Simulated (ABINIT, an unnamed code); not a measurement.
## A GW chain in ABINIT: TaAlO4 (Cmmm)

How does a plane-wave GW calculation on TaAlO4 (Cmmm) run from the first input to the gap?

Program: ABINIT 10.8.3. Level of theory: LDA and many-body steps on it, plane waves. Results are calculated unless marked as measured.

## (1) The starting structure

Symmetry: Cmmm, No. 65, orthorhombic system. Conventional cell: a = 6.449 Å, b = 6.560 Å, c = 3.014 Å, α = 90.00°, β = 90.00°, γ = 90.00°. Nearest to Ta lie 6 O at 1.99 to 2.00 Å. Nearest to Al lie 6 O at 1.95 to 1.96 Å. Nearest to O lie 2 Al at 1.95 Å and 1 Ta at 1.99 Å. O has 1 Al at 1.96 Å and 2 Ta at 2.00 Å nearest. Farther neighbours and most contacts between anions are not listed.

Coordinates:

```cif
data_structure
_symmetry_space_group_name_H-M 'P 1'
_symmetry_Int_Tables_number 1
_cell_length_a 4.5994
_cell_length_b 4.5994
_cell_length_c 3.0139
_cell_angle_alpha 90.000
_cell_angle_beta 90.000
_cell_angle_gamma 90.980
_cell_volume 63.75
loop_
_atom_site_label
_atom_site_type_symbol
_atom_site_fract_x
_atom_site_fract_y
_atom_site_fract_z
_atom_site_occupancy
Ta1 Ta 0.00000 0.00000 0.00000 1
Al2 Al 0.50000 0.50000 0.50000 1
O3 O 0.69180 0.69180 0.00000 1
O4 O 0.79844 0.20156 0.50000 1
O5 O 0.20156 0.79844 0.50000 1
O6 O 0.30820 0.30820 0.00000 1
```

The cell and positions are those that the Materials Project relaxed with its own functionals (PBE, PBE+U or r2SCAN), kept fixed. Spin-orbit coupling is left out unless a step names it.

## (2) Ground state

This step: ABINIT 10.8.3; DFT, LDA, plane waves, norm-conserving pseudopotentials.

The ground-state density comes first.

run.abi

```
acell 3*1.0 Angstrom
rprim 
  3.224356000000 -3.279989000000 0.000000000000
  3.224356000000 3.279989000000 0.000000000000
  0.000000000000 0.000000000000 3.013948000000
ntypat 3
znucl 73 13 8
natom 6
typat 1 2 3 3 3 3
xred 
  0.000000000000 0.000000000000 0.000000000000
  0.500000000000 0.500000000000 0.500000000000
  0.691802000000 0.691802000000 0.000000000000
  0.798437000000 0.201563000000 0.500000000000
  0.201563000000 0.798437000000 0.500000000000
  0.308198000000 0.308198000000 0.000000000000
pp_dirpath "pseudos"
pseudos "Ta.upf, Al.upf, O.upf"
ecut 36
ngkpt 4 4 6
nshiftk 1
shiftk 0 0 0
kptopt 1
chksymbreak 0
nband 27
occopt 1
tolvrs 1e-10
nstep 60
prtwf 0
optforces 0
optstress 0
indata_prefix "in"
outdata_prefix "out"
tmpdata_prefix "tmp"
```

Run with:

```sh
> OMP_NUM_THREADS=1 mpirun -n 4 abinit run.abi > log
```

Numbers of over 12 decimals in the logs are rounded to 6 here.

What it wrote:

```text
.Version 10.8.3 of ABINIT. v10.8.2 released Aug 2026.

 Symmetries : space group Cm m m (# 65); Bravais oC (1-face-center ortho.)
================================================================================
 Values of the parameters that define the memory need of the present run
     intxc =       0    ionmov =       0      iscf =       7    lmnmax =       8
     lnmax =       8     mgfft =      48  mpssoang =       4    mqgrid =    3001
     natom =       6  nloc_mem =       1    nspden =       1   nspinor =       1
    nsppol =       1      nsym =       8    n1xccc =    2501    ntypat =       3
    occopt =       1   xclevel =       1
-    mband =          27        mffmem =           1         mkmem =           7
       mpw =        4459          nfft =       73728          nkpt =          28
================================================================================
  Rough estimation (10% accuracy) of disk space for files :
================================================================================

--------------------------------------------------------------------------------
------------- Echo of variables that govern the present computation ------------
--------------------------------------------------------------------------------
 -outvars: echo values of preprocessed input variables --------
            acell      1.8897261259E+00  1.8897261259E+00  1.8897261259E+00 Bohr

      chksymbreak           0
             ecut      3.60000000E+01 Hartree
-          fftalg         312

              ixc       -1012
              kpt      0.00000000E+00  0.00000000E+00  0.00000000E+00
                       2.50000000E-01  0.00000000E+00  0.00000000E+00
                       5.00000000E-01  0.00000000E+00  0.00000000E+00
                       2.50000000E-01  2.50000000E-01  0.00000000E+00
                       5.00000000E-01  2.50000000E-01  0.00000000E+00
                      -2.50000000E-01  2.50000000E-01  0.00000000E+00
                       5.00000000E-01  5.00000000E-01  0.00000000E+00
                       0.00000000E+00  0.00000000E+00  1.66666667E-01
                       2.50000000E-01  0.00000000E+00  1.66666667E-01
   [... 17 further rows ...]
                      -2.50000000E-01  2.50000000E-01  5.00000000E-01
                       5.00000000E-01  5.00000000E-01  5.00000000E-01
         kptrlatt        4    0    0      0    4    0      0    0    6
          kptrlen      3.41732177E+01
P           mkmem           7
            natom           6
            nband          27
            ngfft          48      48      32
             nkpt          28
            nstep          60
             nsym           8
           ntypat           3
              occ      2.000000  2.000000  2.000000  2.000000  2.000000  2.000000
                       2.000000  2.000000  2.000000  2.000000  2.000000  2.000000
                       2.000000  2.000000  2.000000  2.000000  2.000000  2.000000
                       2.000000  2.000000  0.000000  0.000000  0.000000  0.000000
[...]
optforces           0
        optstress           0
            prtwf           0
            rprim      3.2243560000E+00 -3.2799890000E+00  0.0000000000E+00
[...]
spgroup          65

           tolvrs      1.00000000E-10

             xred      0.0000000000E+00  0.0000000000E+00  0.0000000000E+00
[...]
znucl       73.00000   13.00000    8.00000

================================================================================

 chkinp: Checking input parameters for consistency.

================================================================================
== DATASET  1 ==================================================================
-   mpi_nproc: 4, omp_nthreads: 1 (-1 if OMP is not activated)

--- !DatasetInfo
iteration_state: {dtset: 1, }
dimensions: {natom: 6, nkpt: 28, mband: 27, nsppol: 1, nspinor: 1, nspden: 1, mpw: 4459, }
cutoff_energies: {ecut:  36.0, pawecutdg:  -1.0, }
electrons: {nelect:   4.00000000E+01, charge:   0.00000000E+00, occopt:   1.00000000E+00, tsmear:   1.00000000E-02, }

 Real(R)+Recip(G) space primitive vectors, cartesian coordinates (Bohr,Bohr^-1):
 R(1)=  6.0931498 -6.1982809  0.0000000  G(1)=  0.0820594 -0.0806675  0.0000000
 R(2)=  6.0931498  6.1982809  0.0000000  G(2)=  0.0820594  0.0806675  0.0000000
 R(3)=  0.0000000  0.0000000  5.6955363  G(3)=  0.0000000  0.0000000  0.1755761
 Unit cell volume ucvol=  4.3020725E+02 bohr^3
 Angles (23,13,12)=  9.00000000E+01  9.00000000E+01  9.09801013E+01 degrees

 getcut: wavevector=  0.0000  0.0000  0.0000  ngfft=  48  48  32
         ecut(hartree)=     36.000   => boxcut(ratio)=   2.04496

--- Pseudopotential description ------------------------------------------------
- Ta Generated using ONCVPSP code by D. R. Hamann
- 73.00000  13.00000  180309                  znucl, zion, pspdat
12 -1012 3 -1 1432                            pspcod,pspxc,lmax,lloc,mmax
     nproj     2     2     2     2
  pspatm : epsatm=   21.65286212
         --- l  ekb(1:nproj) -->
[...]
pspatm: atomic psp has been read  and splines computed

- Al Generated using ONCVPSP code by D. R. Hamann
- 13.00000   3.00000  180309                  znucl, zion, pspdat
12 -1012 2 -1 1854                            pspcod,pspxc,lmax,lloc,mmax
     nproj     2     2     2     0
  pspatm : epsatm=    0.57439143
         --- l  ekb(1:nproj) -->
[...]
pspatm: atomic psp has been read  and splines computed

- O Generated using ONCVPSP code by D. R. Hamann
-  8.00000   6.00000  201201                  znucl, zion, pspdat
12 -1012 2 -1 926                             pspcod,pspxc,lmax,lloc,mmax
     nproj     2     2     1     0
  pspatm : epsatm=    6.27558587
         --- l  ekb(1:nproj) -->
[...]
2   -1.033686
 pspatm: atomic psp has been read  and splines computed

   1.89318388E+03                                ecore*ucvol(ha*bohr**3)
--------------------------------------------------------------------------------

_setup2: Arith. and geom. avg. npw (full set) are    4438.281    4438.268

================================================================================

--- !BeginCycle
iteration_state: {dtset: 1, }
solver: {iscf: 7, nstep: 60, nline: 4, wfoptalg: 0, }
tolerances: {tolvrs: 1.00E-10, }

     iter   Etot(hartree)      deltaE(h)  residm     vres2
 ETOT  1  -133.29444895521    -1.333E+02 1.336E-01 1.783E+03
 ETOT  2  -132.41358872311     8.809E-01 7.439E-02 5.030E+03
 ETOT  3  -133.87103628317    -1.457E+00 2.245E-02 1.891E+02
 ETOT  4  -133.88565980769    -1.462E-02 2.084E-02 9.359E+01
 ETOT  5  -133.89441473651    -8.755E-03 1.340E-02 3.118E+01
 ETOT  6  -133.90019680857    -5.782E-03 9.750E-03 5.253E-01
 ETOT  7  -133.90033106929    -1.343E-04 2.296E-03 7.893E-03
 ETOT  8  -133.90033215199    -1.083E-06 1.417E-03 1.496E-03
 ETOT  9  -133.90033275813    -6.061E-07 2.929E-03 3.853E-05
 ETOT 10  -133.90033276352    -5.392E-09 1.341E-03 1.581E-06
 ETOT 11  -133.90033276374    -2.250E-10 2.411E-03 8.294E-09
 ETOT 12  -133.90033276374    -9.948E-13 7.856E-04 2.059E-11

 At SCF step   12       vres2   =  2.06E-11 < tolvrs=  1.00E-10 =>converged.

--- !ResultsGS
iteration_state: {dtset: 1, }
comment   : Summary of ground state results
lattice_vectors:
- [  6.0931498,  -6.1982809,   0.0000000, ]
- [  6.0931498,   6.1982809,   0.0000000, ]
- [  0.0000000,   0.0000000,   5.6955363, ]
lattice_lengths: [   8.69167,    8.69167,    5.69554, ]
lattice_angles: [ 90.000,  90.000,  90.980, ] # degrees, (23, 13, 12)
lattice_volume:   4.3020725E+02
convergence: {deltae: -9.948E-13, res2:  2.059E-11, residm:  7.856E-04, diffor:  0.000E+00, }
etotal    :  -1.33900333E+02
entropy   :   0.00000000E+00
fermie    :   2.06010108E-01
cartesian_stress_tensor: null
pressure_GPa: null
xred      :
- [  0.0000E+00,   0.0000E+00,   0.0000E+00, Ta]
- [  5.0000E-01,   5.0000E-01,   5.0000E-01, Al]
- [  6.9180E-01,   6.9180E-01,   0.0000E+00,  O]
- [  7.9844E-01,   2.0156E-01,   5.0000E-01,  O]
- [  2.0156E-01,   7.9844E-01,   5.0000E-01,  O]
- [  3.0820E-01,   3.0820E-01,   0.0000E+00,  O]
cartesian_forces: null
force_length_stats: {min: null, max: null, mean: null, }

 Integrated electronic density in atomic spheres:
 ------------------------------------------------
 Atom  Sphere_radius  Integrated_density
[...]
================================================================================

 ----iterations are completed or convergence reached----

 Mean square residual over all n,k,spin=   20.751E-07; max=  78.564E-05
 reduced coordinates (array xred) for    6 atoms
[...]
0.691802000000      0.691802000000      0.000000000000
       0.798437000000      0.201563000000      0.500000000000
       0.201563000000      0.798437000000      0.500000000000
       0.308198000000      0.308198000000      0.000000000000
 rms dE/dt=  0.0000E+00; max dE/dt=  0.0000E+00; dE/dt below (all hartree)
    1       0.000000000000      0.000000000000      0.000000000000
    2       0.000000000000      0.000000000000      0.000000000000
    3       0.000000000000      0.000000000000      0.000000000000
    4       0.000000000000      0.000000000000      0.000000000000
    5       0.000000000000      0.000000000000      0.000000000000
    6       0.000000000000      0.000000000000      0.000000000000

 cartesian coordinates (angstrom) at end:
    1      0.000000     0.000000     0.000000
    2      3.224356     0.000000     1.506974
    3      4.461232     0.000000     0.000000
    4      3.224356    -1.957740     1.506974
    5      3.224356     1.957740     1.506974
    6      1.987480     0.000000     0.000000
 length scales=  1.889726125908  1.889726125908  1.889726125908 bohr
              =  1.000000000000  1.000000000000  1.000000000000 angstroms
 prteigrs : about to open file out_EIG
 Fermi (or HOMO) energy (hartree) =   0.20601   Average Vxc (hartree)=  -0.43499
 Eigenvalues (hartree) for nkpt=  28  k points:
 kpt#   1, nband= 27, wtk=  0.01042, kpt=  0.0000  0.0000  0.0000 (reduced coord)
  -2.29798   -1.07025   -1.06338   -1.06248   -0.48180   -0.41541   -0.40815   -0.37815
  -0.05854    0.01542    0.01570    0.02163    0.05679    0.10017    0.11018    0.12932
   0.15939    0.18623    0.18704    0.20601    0.26904    0.35367    0.38065    0.40975
   0.50853    0.51942    0.52532
 prteigrs : prtvol=0 or 1, do not print more k-points.

--- !EnergyTerms
iteration_state     : {dtset: 1, }
comment             : Components of total free energy in Hartree
kinetic             :  6.23378981972620E+01
hartree             :  3.00348977151323E+01
xc                  : -3.23521965484107E+01
Ewald energy        : -9.36141157945451E+01
psp_core            :  4.40063219848270E+00
local_psp           : -9.87299645671011E+01
non_local_psp       : -5.97748396456364E+00
total_energy        : -1.33900332763744E+02
total_energy_eV     : -3.64361367329961E+03
band_energy         : -1.23010032821476E+01

== END DATASET(S) ==============================================================
================================================================================

 -outvars: echo values of variables after computation  --------
           etotal     -1.3390033276E+02
            nband          27
             nkpt          28
          spgroup          65
 [... the other variables as echoed above ...]

 Calculation completed.
```

The job ended after 37 s (4 MPI ranks of Intel Xeon Platinum 8488C (Sapphire Rapids), shared host; peak memory 0.41 GiB; 2.5 min of CPU time).

This step gave:

```yaml
total_energy: -3643.6137 eV
gap: 1.715 eV
k_of_the_valence_top: 0, 0, 0
k_of_the_conduction_bottom: 0, 0, 0
least_direct_gap: 1.715 eV
```

The gap is direct, at Γ.

(Part 1 of 3 ends here.)

[Paths, hosts, dates, memory and timing lines, banners, echoed tables and standing remarks are left out of the program output.]

[Logs are printed without paths, hosts, clocks, repeated set-up lines and the standing remarks that a program may print on its own settings, such as how far it seeks lower states.]

[Runs of the session that timed out or met a known fault of the program may be left out.]

[Hosts, paths, dates, database ids (printed as entryN), source tags and the programs' standing remarks are cut or masked in the printed files.]

[G0W0 gaps are taken among the corrected bands and points alone; a level outside them can change the order at an edge.]

[Where the unnamed code stands beside ABINIT at settings called matched, ABINIT's density can come from a denser mesh and the files from another edition; pairs whose starting gaps differed by over 0.03 eV were left out, so agreement reads better than it is.]
